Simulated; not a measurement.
# Charge state +1 of La_Li in LiF (Fm-3m), part 2 of 2

Wanted: the geometry of La_Li at charge +1 in LiF (Fm-3m), and the states that it brings. We take a cell of 54 host atoms with 1 Li taken out and 1 La put in.

Plane-wave PAW DFT, PBEsol; relaxation and single points of a defect supercell at fixed charge in a uniform background.

So far: Set-up; Geometry, PBEsol.

## 3. Single point

Level of this step: plane-wave PAW DFT, PBEsol; single point of a charged defect supercell on the structure relaxed with PBEsol; PAW set soft_1.

Defect states can disperse in a cell of this size, so the energy is taken again at a 2×2×2 shifted mesh, on the relaxed structure. This run also reports how far each state near the gap is spread, and the spin density at the nuclei.

The sampling is now a 2×2×2 shifted mesh.

File qp1_M1.point/input.yaml:

```yaml
crystal:
  checkpoint: "../qp1_M1.relax.run"
  host: checkpoint
total_charge: 1
basis:
  ecutwfc: 420
  xc_grid: 2
hamiltonian:
  xc: pbesol
  pseudopotentials: { kind: paw, paw: { folder: soft_1 }, xc_functional: pbe }
kpoints:
  mp_grid: { grid: [2, 2, 2], shift: [0.5, 0.5, 0.5] }
magnetization:
  spin_polarized: true
  initial_magnetization: 1
  spin_locking: { lock_magnetization: hard }
scf:
  occupations: { method: fermi_dirac, width: 0.01 }
  max_iter: 80
output:
  forces: true
  eigenvalues: true
  charged_corrections:
    epsilon: 2.09
    static_epsilon: 9.46
    defect_position: [0.666667, 0.666667, 0.333333]
  eigenstates: { localisation: true }
  populations: true
  efg: {}
checkpoint:
  read: "../qp1_M1.relax.run"
  write: "../qp1_M1.point.run"
  compress: false
  write_wavefunctions: false
  write_every: 100000
```

Run with:

```console
> dft run input.yaml --threads 4 --pin off --max-ram 7536MiB --backend cpu --events-out ev --progress --plain --runs-dir out
```

Numbers of over 12 decimals in the logs are rounded to 6 here.

What it wrote:

```text
[...]
crystal.checkpoint: the structure is that of <dir>, a `relax` run, at its step 8: its result, under pbesol at a charge of 1 e; 54 atoms read, 0 with a starting moment; crystal.structure_sha256 for this input is
La: projections on atomic orbitals take those of the free atom [Kr 4d10] 4f0 5s2 5p6 5d1 6s2, of charge +0.00 (hamiltonian.pseudopotentials.projection_atoms); the dataset's partial waves leave at most 1.9e-5 of an orbital's norm unspanned inside its sphere
La: output.efg is read without spin–orbit coupling, which moves field gradients at and beside such atoms by some per cent and up to a factor of two; PAW files take it under magnetization.noncollinear and magnetization.spin_orbit
[...]
Crystal: 54 atoms, lattice volume = 434.138 Å³
Basis set: ecut = 420 eV, 8441 PW (Γ), exchange–correlation on 120×120×120 points (8 copies of the dense FFT grid, shifted against one another)
Bands: 193, of which v1, the nominal top of the filled ones, is band 139 counted from 1 (138 counted from 0)
Symmetry: 1 space group operations
[...]
k-points: 4 of 8 (time reversal used)
[...]
Stability of the state it starts from, as read at its close in the collinear treatment: not read negative (Ritz values of 1 − χ₀K, real part plus size of imaginary part, from 1.1 to 1.7, by its mixing steps under no symmetry); [...]
Starting moments: Σ|m| = 1 μB on 54 of 54 sites; this step starts from the density that it was given
[...]
iter 1 solved again at ethr=6.73e-7 eV; its pass at ethr=3.10e-3 eV (dr2=1.86e-3 eV) is discarded
[...]
SCF iter   7: F=-33137.618610 eV  HF=-33137.618610 eV  |F-HF|=6.18e-10  |Δ(HF+E_count)|=   2.58e-9  Δρ=4.24e-7 (↑4.24e-7 ↓4.17e-7)  dr2=3.76e-9  dr2_m=6.28e-11  M=1.000 μB ∫|m|=1.033 μB  ethr=1.30e-11  ⟨swp⟩=3.0  Hψ=2889  notcnv=0
SCF 1 converged in 7 iterations: F = -33137.618610 eV  dr2 = 3.76e-9
[...]
SCF converged after 7 iterations
[...]
Magnetization: 1.0000 μB (139.0000 up, 138.0000 down)
Absolute magnetization: 1.0349 μB (∫|ρ↑−ρ↓|, with the PAW one-centre terms)
[...]
Per-site moments (μB) at R_I (Å): [(-6.831146426448117e-7, 0.747756), (0.000187054, 0.780900), (0.00029854, 0.818663), [... 51 left out ...]
Free energy (F): -33137.618610 eV
[...]
Internal energy: -33137.618610 eV  (E = F + TS)
E sigma→0 (E₀):  -33137.618610 eV
Fermi energy:    9.532166 (↑ 9.532166, ↓ 5.947817) eV
[...]
--- Forces (eV/Å), atoms counted from 1 ---
  atom   1  Li     0.00085457    -0.00136908    -0.00637611
  atom   2  F      0.00185016    -0.00149209     0.00046963
  [... 12 atoms left out ...]
  atom  15  Li     0.00293631    -0.01035341    -0.00832471
  [... 12 atoms left out ...]
  atom  28  F     -0.01551144    -0.01968667    -0.02599526
  [... 3 atoms left out ...]
  atom  32  F     -0.01700777    -0.02972987    -0.01565078
  [... 1 atom left out ...]
  atom  34  F      0.02452696     0.00990811     0.01044439
  [... 9 atoms left out ...]
  atom  44  F     -0.02901392    -0.02339812    -0.02310305
  atom  45  Li     0.00726926    -0.00098202     0.01030820
  atom  46  F      0.00887845     0.02487577     0.00662625
  [... 2 atoms left out ...]
  atom  49  Li     0.00883217     0.01345594    -0.00273799
  atom  50  F      0.01034756     0.00806258     0.02787244
  atom  51  La     0.01472045     0.01886313     0.00917634
  [... 3 atoms left out ...]
  max |Σ_I F_I| component: 3.96e-6 eV/Å
--- PAW observables at the nuclei: V_zz in 10²¹ V/m², potentials from the cell's mean, atoms counted from 1 ---
  [... 28 lines on atoms farther from the defect left out ...]
  atom  15  Li V_zz =    +0.109689   η = 0.1675   by run symmetry: allowed
            electrostatic potential = -167.713117 V   contact ρ = 93.006135 e/Å³   contact ρ_s (e/Å³): all electrons +0.048229, valence +0.047846
  [... 24 lines on atoms farther from the defect left out ...]
  atom  28  F  V_zz =    -1.604171   η = 0.8204   by run symmetry: allowed
[...]
atom  32  F  V_zz =    -1.610925   η = 0.8293   by run symmetry: allowed
[...]
atom  34  F  V_zz =    -1.563861   η = 0.8185   by run symmetry: allowed
[...]
atom  44  F  V_zz =    -1.617001   η = 0.8231   by run symmetry: allowed
[...]
atom  45  Li V_zz =    +0.106137   η = 0.2530   by run symmetry: allowed
[...]
atom  46  F  V_zz =    -1.547217   η = 0.8189   by run symmetry: allowed
[...]
atom  49  Li V_zz =    +0.106322   η = 0.2578   by run symmetry: allowed
[...]
atom  50  F  V_zz =    -1.559155   η = 0.8313   by run symmetry: allowed
[...]
atom  51  La V_zz =    +2.871081   η = 0.0964   by run symmetry: allowed
[...]
--- Charged-cell corrections in eV (Makov–Payne, q = +1.000 e, ε = 2.090 of the electrons, 9.460 with the ions) ---
[...]
E_corr1          = +1.314032  (monopole, q²α_M/2εL)
  F Makov-Payne    = n/a  (the rows are of the electrons' constant alone; dft place-levels tells what screens the charge)
[...]
--- Band table (eV; the first three rows and the last of 8) ---
[...]
[... further k-points left out ...]
--- Löwdin populations: 54 sites ---
  site symbol       q [e]    m [muB]
     0     Li      2.2167     0.0001
     1      F      7.7189     0.0002
  [... 12 atoms left out ...]
    14     Li      2.2122     0.0083
  [... 12 atoms left out ...]
    27      F      7.5334     0.0110
  [... 3 atoms left out ...]
    31      F      7.5322     0.0110
  [... 1 atom left out ...]
    33      F      7.5361     0.0110
  [... 9 atoms left out ...]
    43      F      7.5332     0.0111
    44     Li      2.2137     0.0117
    45      F      7.5367     0.0108
  [... 2 atoms left out ...]
    48     Li      2.2137     0.0119
    49      F      7.5356     0.0109
    50     La     10.6824     0.7996
  [... 3 atoms left out ...]
  spilling = 0.005536 (of n_electrons = 277.000000)
```

The job ended after 66 s (4 threads of Arm Neoverse V1, shared host; peak memory 2.1 GiB; 4 min of CPU time).

Reading the cycles: dr2 is the Hartree energy of the density residual (eV), the measure of convergence; HF is the Harris–Foulkes estimate of the energy, which meets the free energy F at convergence.

Under PBEsol at a 2×2×2 shifted mesh the largest force component on this structure is 0.03 eV/Å.

States next to the filling edge at the first k-point, on the run's own zero (eigenstates.tsv). The participation number counts the atoms that a state is spread over, of 54; bands count from 0.

```tsv
spin	band	energy (eV)	occupation	participation	largest share on	share
down	132	1.802	1.00	24.7	F14	0.06
down	133	1.807	1.00	21.1	F12	0.09
down	134	1.827	1.00	22.5	F26	0.08
down	135	1.829	1.00	22.0	F8	0.09
down	136	1.975	1.00	17.0	F24	0.12
down	137	1.978	1.00	16.9	F2	0.11
down	138	9.883	0.00	1.2	La51	0.91
down	139	9.948	0.00	1.2	La51	0.92
down	140	10.036	0.00	1.2	La51	0.92
down	141	10.036	0.00	1.2	La51	0.92
down	142	10.213	0.00	1.2	La51	0.91
up	133	1.805	1.00	21.2	F12	0.09
up	134	1.820	1.00	23.2	F26	0.08
up	135	1.822	1.00	22.7	F8	0.08
up	136	1.967	1.00	17.3	F24	0.12
up	137	1.970	1.00	17.2	F2	0.11
up	138	9.327	1.00	6.1	La51	0.37
up	139	9.707	0.00	1.2	La51	0.90
up	140	9.861	0.00	1.2	La51	0.92
up	141	9.895	0.00	1.2	La51	0.91
up	142	9.896	0.00	1.2	La51	0.91
up	143	10.127	0.00	1.4	La51	0.86
```

Under PBEsol at the first k-point of a 2×2×2 shifted mesh, the highest filled state is spin up, spread over 6 of 54 atoms, and the lowest empty one, 0.38 eV above it, is spin up, spread over 1 of 54 atoms.

Valence electrons by atom (Löwdin), nearest atoms first, with the excess over far atoms of the same element, which can also hold differences between inequivalent host sites (the log counts sites from 0):

```tsv
atom	distance from the centre (Å)	electrons	excess
La51	0.01	10.682	-
F44	2.28	7.533	-0.185
F46	2.28	7.537	-0.182
F50	2.28	7.536	-0.183
F28	2.29	7.533	-0.185
F32	2.29	7.532	-0.186
F34	2.29	7.536	-0.182
Li45	2.98	2.214	-0.003
```

The largest moments in the atoms' spheres: La51 0.14, F26 0.01, F44 0.01, F32 0.01, F28 0.01, F34 0.01 μB.

Contact couplings A = (2/3) μ0 ge μB gN μN ρs / (2S h), for each element's most abundant magnetic isotope:

```tsv
atom	isotope	distance from the centre (Å)	contact spin density (e/Å³)	A (MHz)
La51	139La	0.01	4.87	458.9
F26	19F	3.55	0.605	377.2
F52	19F	3.52	0.469	292.6
F34	19F	2.29	0.125	77.7
F44	19F	2.28	0.123	76.8
F50	19F	2.28	0.123	76.6
F46	19F	2.28	0.122	76.3
F32	19F	2.29	0.122	75.8
F28	19F	2.29	0.121	75.7
Li49	7Li	2.98	0.0672	17.3
```

From the caveats of place-levels on the PBEsol run of this state at a 2×2×2 shifted mesh, each cut to its opening words:

- charge +1 (1 μB): its alignment with the host at atomic sites is doubtful: the cell is too small to show whether the defect's potential has decayed: take a larger one

## 4. What came out

```
charge                                                                 : +1
total moment                                                           : 1.00 μB, locked in the input
energy gained in the first finished relaxation of this state as set up : 6.27 eV, from the randomly displaced start
largest displacement from the ideal sites                              : 0.33 Å
neighbours of La51                                                     : F 2.28, F 2.28, F 2.28, F 2.29, F 2.29, F 2.29 Å
correction by place-levels, image charge and alignment (PBEsol)        : 1.21 eV
move of La51 off its site                                              : 0.01 Å
highest filled state at the first k-point                              : spin up, spread over 6 of 54 atoms
lowest empty state at the first k-point                                : 0.38 eV above it, spin up, spread over 1 of 54 atoms
largest contact hyperfine coupling                                     : 459 MHz (139La, La51)
```

At charge +1 the cell relaxes by 6.27 eV from its start (a figure that depends in part on that start) in its first finished relaxation; after the last one (PBEsol) atoms stand up to 0.33 Å from the ideal sites; at the first k-point the highest filled state is spread over 6 of 54 atoms and the lowest empty one lies 0.38 eV above it. place-levels (PBEsol) holds charge +1 at 1 μB, and puts (+2/+1) at 6.85 eV and (+1/0) at 7.74 eV above the valence top, with a gap of 9.06 eV. The energy fell by 6.267 eV from the randomly displaced start; against the sites as typed, F44 ends farthest off, by 0.33 Å, once the mean shift is taken out. Against a neutral run at the same places, place-levels reads the difference in charge as narrow (1.12 Å where it is widest against the cell, wide from 1.20 Å); the carrier so read can be that of either run. Limits: the images are only 8.5 Å apart; PBEsol makes the gap too small and tends to spread out bound carriers; spin–orbit coupling, which can matter with heavy atoms, is left out.

[Logs are printed without paths, hosts, clocks, repeated set-up lines and the standing remarks that a program may print on its own settings, such as how far it seeks lower states.]

[Hosts, paths, dates, database ids (printed as entryN), source tags and the programs' standing remarks are cut or masked in the printed files.]

[A defect's name tells the site on which it was built; relaxed atoms can leave that site.]

[For some hosts the program warned that the k-mesh of the response run may be too coarse for force constants and the static dielectric constant; such warnings are not shown here.]
